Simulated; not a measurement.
## Magnetic state of SrMnPF from several starts

A self-consistent run ends on one state, which hangs on the start. Several orders of SrMnPF are therefore started and their energies compared.

Program: an electronic-structure code. Level of theory: PBEsol; plane-wave spin-polarised DFT, collinear, default PAW files, self-consistent single point. Results are calculated unless marked as measured.

### Step 1. Set-up

The structure is tetragonal, space group P4/nmm (No. 129). The conventional cell has a = 4.177 Å, b = 4.177 Å, c = 9.122 Å, α = 90.00°, β = 90.00°, γ = 90.00°. Nearest to Sr lie 4 F at 2.51 Å and 4 P at 3.39 Å. Nearest to Mn lie 4 P at 2.58 Å. Nearest to P lie 4 Mn at 2.58 Å and 4 Sr at 3.39 Å. Nearest to F lie 4 Sr at 2.51 Å. Farther neighbours and most contacts between anions are not listed.

### Step 2. Start 1: ferro ++

The first start has every moment pointing the same way.

Input file input.yaml:

```yaml
crystal:
  lattice:
    - [4.17743, 0.0, 0.0]
    - [0.0, 4.17743, 0.0]
    - [0.0, 0.0, 9.122368]
  atoms:
    - { symbol: Sr, position: [0.0, 0.5, 0.8475] }
    - { symbol: Sr, position: [0.5, 0.0, 0.1525] }
    - { symbol: Mn, position: [0.5, 0.5, 0.5], spin: 3.5 }
    - { symbol: Mn, position: [0.0, 0.0, 0.5], spin: 3.5 }
    - { symbol: P, position: [0.0, 0.5, 0.33457] }
    - { symbol: P, position: [0.5, 0.0, 0.66543] }
    - { symbol: F, position: [0.5, 0.5, 0.0] }
    - { symbol: F, position: [0.0, 0.0, 0.0] }
magnetization:
  spin_polarized: true
kpoints:
  mp_grid: { grid: [12, 12, 6] }
hamiltonian:
  xc: pbesol
scf:
  occupations: { method: fermi_dirac, width: 0.15 }
  lower_state_search: "off"
checkpoint:
  write: ground.run
  compress: false
  write_wavefunctions: false
  write_every: 100000
output:
  write_density: true
  write_potential: true
  elf: true
  volumetric_format: npy
```

The run is started by

```console
$ dft run input.yaml --threads 4 --pin off --max-ram 8192MiB --backend cpu --events-out ev --progress --plain --runs-dir out
```

Numbers of over 12 decimals in the logs are rounded to 6 here.

The program printed:

```text
band count auto-derived: 50 (N_el = 74.0; filled up to band 37; 49 by the electrons, moments and atoms)
Engine: dft, x86_64-unknown-linux-gnu
Pseudopotentials: kind: paw
Pseudopotential: Sr, paw, valence charge 10, recommended cutoff 420 eV (normal), Sr.paw
Pseudopotential: Mn, paw, valence charge 15, recommended cutoff 420 eV (normal), Mn.paw
Pseudopotential: P, paw, valence charge 5, recommended cutoff 420 eV (normal), P.paw
Pseudopotential: F, paw, valence charge 7, recommended cutoff 420 eV (normal), F.paw
Functional definition: PBEsol
  exchange = pbesol_x
  correlation = pbesol_c
Crystal: 8 atoms, lattice volume = 159.194 Å³
Basis set: ecut = 420 eV, 3087 PW (Γ)
Bands: 50, of which v1, the nominal top of the filled ones, is band 37 counted from 1 (36 counted from 0)
Symmetry: 16 space group operations
Space group: P4/nmm (ITA 129), of the structure as read, at distance tolerance 5.4e-5 Å
Magnetic group: BNS 129.411 (UNI 1071), of the structure as read, at distance tolerance 5.4e-5 Å
k-points: 112 of 864
Non-local potential: Sr, projectors of the file, l = 0: 3, l = 1: 2, l = 2: 2
Non-local potential: Mn, projectors of the file, l = 0: 3, l = 1: 2, l = 2: 3, l = 3: 1
Non-local potential: P, projectors of the file, l = 0: 2, l = 1: 2, l = 2: 2
Non-local potential: F, projectors of the file, l = 0: 2, l = 1: 2, l = 2: 1
PAW form: soft (Blöchl's): semilocal exchange-correlation on the pseudo side does not see the compensation charge
PAW frozen core: Sr, regenerated for the run's functional, and the local potential with it (the file was generated under x = pbe(κ = 0.804, μ = 0.219515), c = pbe(β = 0.066725))
PAW frozen core: Mn, regenerated for the run's functional, and the local potential with it (the file was generated under x = pbe(κ = 0.804, μ = 0.219515), c = pbe(β = 0.066725))
PAW frozen core: P, regenerated for the run's functional, and the local potential with it (the file was generated under x = pbe(κ = 0.804, μ = 0.219515), c = pbe(β = 0.066725))
PAW frozen core: F, regenerated for the run's functional, and the local potential with it (the file was generated under x = pbe(κ = 0.804, μ = 0.219515), c = pbe(β = 0.066725))
PAW one-centre angular grid: Sr, 110 points (default); XC on 64 Gauss nodes
PAW one-centre angular grid: Mn, 590 points (default); XC on 64 Gauss nodes
PAW one-centre angular grid: P, 110 points (default); XC on 64 Gauss nodes
PAW one-centre angular grid: F, 110 points (default); XC on 64 Gauss nodes
Initial density: superposition of atomic densities (chi_scale 0.1, normalization cell, long waves of neutral atoms (reshape's long-wave potential 3.42 eV rms, cloud 2.52 Å wide))
Starting moments: Σ|m| = 7 μB on 2 of 8 sites
Initial wavefunctions: pseudopotential atomic-orbital guess
Functional: x = pbesol(κ = 0.804, μ = 0.123457), c = pbesol(β = 0.046)
SCF iter   1: F=—  HF=-17893.382018 eV  |F-HF|=—  |Δ(HF+E_count)|=         —  Δρ=4.17e-1 (↑2.65e-1 ↓4.17e-1)  dr2=1.74e3  dr2_m=2.19e1  M=0.734 μB ∫|m|=0.880 μB  β_m=0.30  ethr=3.10e-3  ⟨swp⟩=11.7  Hψ=60831  notcnv=0
preconditioner: auto → Kerker (q_TF=auto, 2.401 Å⁻¹)  [metal: Δε(μ)=0.001 eV  Ē_g=11.900 eV  σ=0.150 eV  W_gap=0.00  n_scr=38 (ndim 8)  ℏωp=21.6 eV  f_vac=0.000  D(μ)=5.13/eV (n_scr^D=38)]
spin=Collinear: Kerker preconditioning applied to the charge; magnetization (m = ρ↑ − ρ↓) channel mixes plain (no charge-response kernel on spin).
SCF iter   2: F=—  HF=-17833.481686 eV  |F-HF|=—  |Δ(HF+E_count)|=    5.99e1  Δρ=2.28e-1 (↑2.28e-1 ↓1.10e-1)  dr2=1.41e2  dr2_m=6.79e0  M=4.247 μB ∫|m|=4.467 μB  β_m=0.30  ethr=3.10e-3  ⟨swp⟩=11.9  Hψ=67086  notcnv=0  defer=128
Mixer restart at iter 2: flushing history
spin-set hold released at iteration 2 (the charge has settled, or the pull on large starting moments outlasts its swing): the magnetisation degrees of freedom join the quasi-Newton model from the next iteration; the mixer history was flushed
SCF iter   3: F=—  HF=-17813.508108 eV  |F-HF|=—  |Δ(HF+E_count)|=    2.00e1  Δρ=4.05e-2 (↑4.05e-2 ↓3.69e-2)  dr2=1.72e1  dr2_m=5.33e-2  M=5.292 μB ∫|m|=5.926 μB  β_m=0.29  ethr=3.10e-3  ⟨swp⟩=7.8  Hψ=38813  notcnv=0  defer=37
SCF iter   4: F=—  HF=-17812.215119 eV  |F-HF|=—  |Δ(HF+E_count)|=    1.29e0  Δρ=2.25e-2 (↑1.79e-2 ↓2.25e-2)  dr2=5.26e0  dr2_m=8.77e-2  M=5.786 μB ∫|m|=6.245 μB  β_m=0.43  ethr=3.10e-3  ⟨swp⟩=3.0  Hψ=22513  notcnv=0  defer=448
SCF iter   5: F=—  HF=-17811.751929 eV  |F-HF|=—  |Δ(HF+E_count)|=   4.63e-1  Δρ=1.54e-2 (↑1.54e-2 ↓8.08e-3)  dr2=3.60e0  dr2_m=1.13e-1  M=6.077 μB ∫|m|=6.578 μB  β_m=0.56  ethr=3.10e-3  ⟨swp⟩=3.0  Hψ=21567  notcnv=0  defer=337
SCF iter   6: F=—  HF=-17811.424895 eV  |F-HF|=—  |Δ(HF+E_count)|=   3.27e-1  Δρ=1.21e-2 (↑7.01e-3 ↓1.21e-2)  dr2=1.02e0  dr2_m=9.10e-2  M=6.662 μB ∫|m|=7.085 μB  β_m=0.58  ethr=3.10e-3  ⟨swp⟩=4.4  Hψ=15978  notcnv=0  defer=303
SCF iter   7: F=—  HF=-17811.262922 eV  |F-HF|=—  |Δ(HF+E_count)|=   1.62e-1  Δρ=7.35e-3 (↑7.35e-3 ↓6.79e-3)  dr2=3.26e-1  dr2_m=5.54e-2  M=7.194 μB ∫|m|=7.591 μB  β_m=0.79  ethr=1.38e-3  ⟨swp⟩=5.3  Hψ=20333  notcnv=0  defer=224
SCF iter   8: F=—  HF=-17811.207444 eV  |F-HF|=—  |Δ(HF+E_count)|=   5.55e-2  Δρ=4.13e-3 (↑4.13e-3 ↓1.54e-3)  dr2=9.28e-2  dr2_m=7.02e-3  M=7.494 μB ∫|m|=7.856 μB  β_m=0.89  ethr=4.41e-4  ⟨swp⟩=4.7  Hψ=19250  notcnv=0  defer=200
SCF iter   9: F=—  HF=-17811.190448 eV  |F-HF|=—  |Δ(HF+E_count)|=   1.70e-2  Δρ=1.03e-3 (↑1.03e-3 ↓8.31e-4)  dr2=8.38e-3  dr2_m=1.03e-4  M=7.759 μB ∫|m|=8.088 μB  β_m=0.95  ethr=1.25e-4  ⟨swp⟩=5.0  Hψ=21132  notcnv=0  defer=163
SCF iter  10: F=—  HF=-17811.190987 eV  |F-HF|=—  |Δ(HF+E_count)|=   5.40e-4  Δρ=8.25e-4 (↑8.25e-4 ↓4.43e-4)  dr2=3.48e-3  dr2_m=7.25e-5  M=7.763 μB ∫|m|=8.092 μB  β_m=0.97  ethr=1.13e-5  ⟨swp⟩=2.4  Hψ=14875  notcnv=0  defer=144
SCF iter  11: F=—  HF=-17811.190847 eV  |F-HF|=—  |Δ(HF+E_count)|=   1.41e-4  Δρ=1.53e-4 (↑1.23e-4 ↓1.53e-4)  dr2=1.00e-4  dr2_m=1.93e-5  M=7.733 μB ∫|m|=8.067 μB  β_m=0.99  ethr=4.70e-6  ⟨swp⟩=1.9  Hψ=11819  notcnv=0  defer=141
SCF iter  12: F=—  HF=-17811.190860 eV  |F-HF|=—  |Δ(HF+E_count)|=   1.37e-5  Δρ=1.19e-4 (↑5.15e-5 ↓1.19e-4)  dr2=1.02e-4  dr2_m=3.55e-6  M=7.724 μB ∫|m|=8.060 μB  β_m=0.99  ethr=1.35e-7  ⟨swp⟩=2.6  Hψ=18246  notcnv=0  defer=140
SCF iter  13: F=—  HF=-17811.190849 eV  |F-HF|=—  |Δ(HF+E_count)|=   1.14e-5  Δρ=7.08e-5 (↑7.08e-5 ↓5.31e-5)  dr2=3.07e-5  dr2_m=3.81e-7  M=7.722 μB ∫|m|=8.058 μB  β_m=0.83  ethr=1.35e-7  ⟨swp⟩=2.1  Hψ=14424  notcnv=0  defer=140
SCF iter  14: F=—  HF=-17811.190845 eV  |F-HF|=—  |Δ(HF+E_count)|=   3.36e-6  Δρ=2.20e-5 (↑2.20e-5 ↓1.17e-5)  dr2=1.70e-6  dr2_m=5.90e-8  M=7.726 μB ∫|m|=8.061 μB  β_m=0.75  ethr=4.14e-8  ⟨swp⟩=2.3  Hψ=16181  notcnv=0  defer=140
SCF iter  15: F=—  HF=-17811.190845 eV  |F-HF|=—  |Δ(HF+E_count)|=   1.84e-7  Δρ=4.03e-6 (↑4.03e-6 ↓3.48e-6)  dr2=1.11e-7  dr2_m=3.18e-9  M=7.725 μB ∫|m|=8.060 μB  β_m=0.71  ethr=2.30e-9  ⟨swp⟩=2.2  Hψ=15660  notcnv=0  defer=140
SCF iter  16: F=-17811.190845 eV  HF=-17811.190845 eV  |F-HF|=6.72e-9  |Δ(HF+E_count)|=   8.15e-9  Δρ=1.05e-6 (↑9.70e-7 ↓1.05e-6)  dr2=1.03e-8  dr2_m=2.30e-10  M=7.725 μB ∫|m|=8.060 μB  ethr=1.35e-10  ⟨swp⟩=13.5  Hψ=49090  notcnv=0
SCF 1 converged in 16 iterations: F = -17811.190845 eV  dr2 = 1.03e-8
  greatest PAW one-centre occupation: 1.002 electrons in one spin orbital (limit 2), on the Mn atom at site 3 (counted from 0), in its partial waves of l = 1
SCF converged after 16 iterations
Magnetization: 7.7252 μB (40.8626 up, 33.1374 down)
Absolute magnetization: 8.0608 μB (∫|ρ↑−ρ↓|, with the PAW one-centre terms)
Spin contamination: 0.2208 ħ² per cell (⟨S²⟩ above its minimum at these occupations)
Per-site moments (μB) at R_I (Å): [(0.00552503, 1.035207), (0.00552503, 1.035207), (3.538962, 1.062950), (3.538962, 1.062950), (-0.039613, 1.062950), (-0.039613, 1.062950), (0.00360259, 1.035207), (0.00360259, 1.035207)]
Free energy (F): -17811.190845 eV
Harris-Foulkes:  -17811.190845 eV  (|F-HF|=6.72e-9)
Internal energy: -17810.845816 eV  (E = F + TS)
E sigma→0 (E₀):  -17811.018331 eV
Entropy (-TS):   -0.345029 eV (-43.129 meV/atom)
Fermi energy:    8.454606 eV
--- Per-component energies (eV) ---
  E_band       = -871.542413
  E_kinetic    = 1637.843551
  E_local      = -8283.668013  (includes V_loc(G=0)·N_el)
  E_nonlocal   = 1120.030187
  E_hartree    = 3210.766068
  E_xc         = -842.561405
  E_vxc        = -929.761049  (∫ρ·V_xc dr)
  E_paw        = -9332.956316  (= ΣΔE_a)
  E_vpaw       = -837.516974  (= ΣTr[D̂ρ^β])
  E_aug_tail   = 0.004043  (compensation charges beyond the density's cutoff)
  E_ewald      = -5321.089004
  E_core_change = 0.785073  (= ΣΔE_core)
  E_smearing   = -0.345029  (= −TS)
  E_closure    = 0.000000  (closes the sum)
  Σ components = -17811.190845   (vs F -17811.190845, Δ=0.00e0)
--- Band table (eV; the first three rows and the last of 224) ---
  k-point 0 ↑: bands = [... 33 lower, 6.1483, 6.5229, 6.8770, 7.2960, 7.2960, 7.5041, 8.2857, 9.3705, ... 9 higher]
  k-point 1 ↑: bands = [... 33 lower, 6.1520, 6.5430, 6.8770, 7.2976, 7.2976, 7.5041, 8.2192, 9.3675, ... 9 higher]
  k-point 2 ↑: bands = [... 33 lower, 6.1594, 6.5849, 6.8769, 7.3007, 7.3007, 7.5041, 8.1013, 9.3615, ... 9 higher]
  k-point 111 ↓: bands = [... 33 lower, 7.9592, 8.5318, 8.5318, 9.6768, 9.6768, 9.8933, 9.8933, 10.9155, ... 9 higher]
```

It took 34 s on 4 threads of Intel Xeon 6975P-C (Granite Rapids), shared host; peak memory 1.4 GiB.

Site moment by atom:

```
atom  site moment (μB)
 Sr1              0.01
 Sr2              0.01
 Mn3              3.54
 Mn4              3.54
  P5             -0.04
  P6             -0.04
  F7              0.00
  F8              0.00
```

The run ends ferromagnetic, with moments up to 3.54 μB.

Spin density in the ac plane at fractional y = 0.000, with atoms of Sr and Mn and P and F within 0.2 Å of it.

Ten even steps from '_' (0.0 e/Å³) to '@' (6.2 e/Å³), each cell a mean:
```
____________________________
____________________________
____________________________
____________________________
____________________________
____________________________
____________________________
____________________________
____________________________
____________________________
--::____________________..::
@@++..__________________::##
**--____________________..==
..________________________..
____________________________
____________________________
____________________________
____________________________
____________________________
____________________________
____________________________
____________________________
____________________________
____________________________
```
Columns run along a (4.2 Å), rows up along c (9.1 Å). Atoms in or near the plane, at fractional coordinates: Sr at (0.50, 0.15), Mn at (0.00, 0.50), P at (0.50, 0.67), F at (0.00, 0.00).

Valence density in the ac plane at fractional y = 0.000, with atoms of Sr and Mn and P and F within 0.2 Å of it. It is the smooth field of the valence electrons, not physical close to the nuclei.

Ten steps, logarithmic in the rise over the least value, from '0' (0 e/Å³) to '9' (24 e/Å³), each cell a mean:
```
76310000000247
43100000000123
11000000000001
00000000000000
00000111110000
00001222211000
00012222221100
00112210222100
11112211222111
32112222222123
76321122111247
98521111111379
98420000001268
54210000000134
11000000000011
00000000000000
00000000000000
00001122210000
00002344431000
00013554542100
00013554542100
22112455432112
65211233211135
87420000001257
```
Columns run along a (4.2 Å), rows up along c (9.1 Å). Atoms in or near the plane, at fractional coordinates: Sr at (0.50, 0.15), Mn at (0.00, 0.50), P at (0.50, 0.67), F at (0.00, 0.00).

ELF in the ac plane at fractional y = 0.000, with atoms of Sr and Mn and P and F within 0.2 Å of it. It is the smooth field of the valence electrons, not physical close to the nuclei.

Ten even steps from '_' (0.01) to '@' (0.89), each cell a mean:
```
##%%%%**..__________--**%%%%
%%%%**--____________..==##%%
==--..______......______::==
________::==******==..______
____..==##%%@@@@@@%%**--..__
__..==##@@@@@@@@@@@@%%**--..
..::**%%@@%%**++##@@@@##==::
..::**%%@@**____..##@@##==::
..::==##%%**..__--##%%**--..
::::::==%%%%****##%%##--..::
##**::::++########**--::==**
@@%%==..::==++++++--..::**@@
@@##==....::::--::::..::++%%
==--::..................::==
............................
..........__________........
......______......______....
..______::++####**==..______
______::##@@@@%%@@@@++..____
______==@@@@==::**@@%%::____
::..__--@@@@--..**@@##::__..
##**::..**@@%%%%@@@@--..==**
%%%%##::..++%%@@##==..--%%%%
++%%%%++____::::..__::**@@##
```
Columns run along a (4.2 Å), rows up along c (9.1 Å). Atoms in or near the plane, at fractional coordinates: Sr at (0.50, 0.15), Mn at (0.00, 0.50), P at (0.50, 0.67), F at (0.00, 0.00).

### Step 3. Start 2: antiferro +−

Opposed moments come next; the k mesh has the same density, so that energies compare.

input.yaml: that of step 2 with these lines changed.

```diff
@@ -9,3 +9,3 @@
     - { symbol: Mn, position: [0.5, 0.5, 0.5], spin: 3.5 }
-    - { symbol: Mn, position: [0.0, 0.0, 0.5], spin: 3.5 }
+    - { symbol: Mn, position: [0.0, 0.0, 0.5], spin: -3.5 }
     - { symbol: P, position: [0.0, 0.5, 0.33457] }
@@ -28,6 +28 @@
   write_every: 100000
-output:
-  write_density: true
-  write_potential: true
-  elf: true
-  volumetric_format: npy
```

The program printed:

```text
[...]
Crystal: 8 atoms, lattice volume = 159.194 Å³
Basis set: ecut = 420 eV, 3087 PW (Γ)
Bands: 50, of which v1, the nominal top of the filled ones, is band 37 counted from 1 (36 counted from 0)
Symmetry: 8 space group operations
[...]
k-points: 112 of 864 (time reversal used)
[...]
Starting moments: Σ|m| = 7 μB on 2 of 8 sites
Starting magnetic order: antiferromagnet; an inversion exchanges its spin sublattices: spin-degenerate at every k-point
[...]
SCF iter   1: F=—  HF=-17893.406153 eV  |F-HF|=—  |Δ(HF+E_count)|=         —  Δρ=3.49e-1 (↑3.49e-1 ↓3.49e-1)  dr2=1.74e3  dr2_m=2.18e1  M=-0.000 μB ∫|m|=0.656 μB  β_m=0.30  ethr=3.10e-3  ⟨swp⟩=11.3  Hψ=62911  notcnv=0
[...]
SCF iter  19: F=-17811.987382 eV  HF=-17811.987382 eV  |F-HF|=4.53e-9  |Δ(HF+E_count)|=   1.00e-8  Δρ=8.32e-7 (↑8.32e-7 ↓8.00e-7)  dr2=6.55e-9  dr2_m=8.01e-12  M=-0.000 μB ∫|m|=8.190 μB  ethr=1.35e-10  ⟨swp⟩=1.1  Hψ=23398  notcnv=0
SCF 1 converged in 19 iterations: F = -17811.987382 eV  dr2 = 6.55e-9
[...]
SCF converged after 19 iterations
Magnetization: -0.0000 μB (37.0000 up, 37.0000 down)
Absolute magnetization: 8.1893 μB (∫|ρ↑−ρ↓|, with the PAW one-centre terms)
[...]
Per-site moments (μB) at R_I (Å): [(-3.6255887163048215e-8, 1.035207), (-3.6255886858867474e-8, 1.035207), (3.651271, 1.062950), (-3.651272, 1.062950), (6.729973341141079e-7, 1.062950), (6.729973341135746e-7, 1.062950), (-0.00269749, 1.035207), (0.00269762, 1.035207)]
Free energy (F): -17811.987382 eV
[...]
Internal energy: -17811.925563 eV  (E = F + TS)
E sigma→0 (E₀):  -17811.956473 eV
Entropy (-TS):   -0.061819 eV (-7.727 meV/atom)
Fermi energy:    8.463035 eV
[...]
```

Elapsed: 52 s, on 4 threads; peak memory 1.4 GiB; 3.3 min of CPU time.

Site moment by atom:

```
atom  site moment (μB)
 Sr1              0.00
 Sr2              0.00
 Mn3              3.65
 Mn4             -3.65
  P5              0.00
  P6              0.00
  F7              0.00
  F8              0.00
```

The run ends antiferromagnetic, with moments up to 3.65 μB, 99.6 meV an atom below the first run in free energy.

### Step 4. Start 3: antiferro q=(1/2,1/2,0) +−+−

Wavevectors q are in fractions of the reciprocal vectors of the first cell as typed.

The cell is doubled to 16 atoms to hold this order.

Input file input.yaml:

```yaml
crystal:
  lattice:
    - [8.35486, 0.0, 0.0]
    - [4.17743, 4.17743, 0.0]
    - [0.0, 0.0, 9.122368]
  atoms:
    - { symbol: Sr, position: [0.75, 0.5, 0.8475] }
    - { symbol: Sr, position: [0.25, 0.5, 0.8475] }
    - { symbol: Sr, position: [0.25, 0.0, 0.1525] }
    - { symbol: Sr, position: [0.75, 0.0, 0.1525] }
    - { symbol: Mn, position: [0.0, 0.5, 0.5], spin: 3.5 }
    - { symbol: Mn, position: [0.5, 0.5, 0.5], spin: -3.5 }
    - { symbol: Mn, position: [0.0, 0.0, 0.5], spin: 3.5 }
    - { symbol: Mn, position: [0.5, 0.0, 0.5], spin: -3.5 }
    - { symbol: P, position: [0.75, 0.5, 0.33457] }
    - { symbol: P, position: [0.25, 0.5, 0.33457] }
    - { symbol: P, position: [0.25, 0.0, 0.66543] }
    - { symbol: P, position: [0.75, 0.0, 0.66543] }
    - { symbol: F, position: [0.0, 0.5, 0.0] }
    - { symbol: F, position: [0.5, 0.5, 0.0] }
    - { symbol: F, position: [0.0, 0.0, 0.0] }
    - { symbol: F, position: [0.5, 0.0, 0.0] }
magnetization:
  spin_polarized: true
kpoints:
  mp_grid: { grid: [6, 12, 6] }
hamiltonian:
  xc: pbesol
scf:
  occupations: { method: fermi_dirac, width: 0.15 }
  lower_state_search: "off"
checkpoint:
  write: ground.run
  compress: false
  write_wavefunctions: false
  write_every: 100000
```

The program printed:

```text
[...]
Crystal: 16 atoms, lattice volume = 318.387 Å³
Basis set: ecut = 420 eV, 6219 PW (Γ)
Bands: 100, of which v1, the nominal top of the filled ones, is band 74 counted from 1 (73 counted from 0)
Symmetry: 8 space group operations
[...]
k-points: 100 of 432
[...]
Starting moments: Σ|m| = 14 μB on 4 of 16 sites
[...]
Free energy (F): -35623.486482 eV
[...]
Internal energy: -35623.302936 eV  (E = F + TS)
E sigma→0 (E₀):  -35623.394709 eV
Entropy (-TS):   -0.183546 eV (-11.472 meV/atom)
Fermi energy:    8.355156 eV
[...]
[key lines of the parts left out:]
SCF converged after 17 iterations
Magnetization: 0.0000 μB (74.0000 up, 74.0000 down)
```

It took 50 s on 4 threads; peak memory 3.5 GiB.

[end of part 1 of 2]

[Logs and program files are shortened in this print: banners, set-up blocks, solver, clock and traceback lines can be left out without a mark of their own.]

[Logs are printed without paths, hosts, clocks, repeated set-up lines and the standing remarks that a program may print on its own settings, such as how far it seeks lower states.]

[Hosts, paths, dates, database ids (printed as entryN), source tags and the programs' standing remarks are cut or masked in the printed files.]

[Where a cell is said to come from a database of computed structures, the database is the Materials Project.]
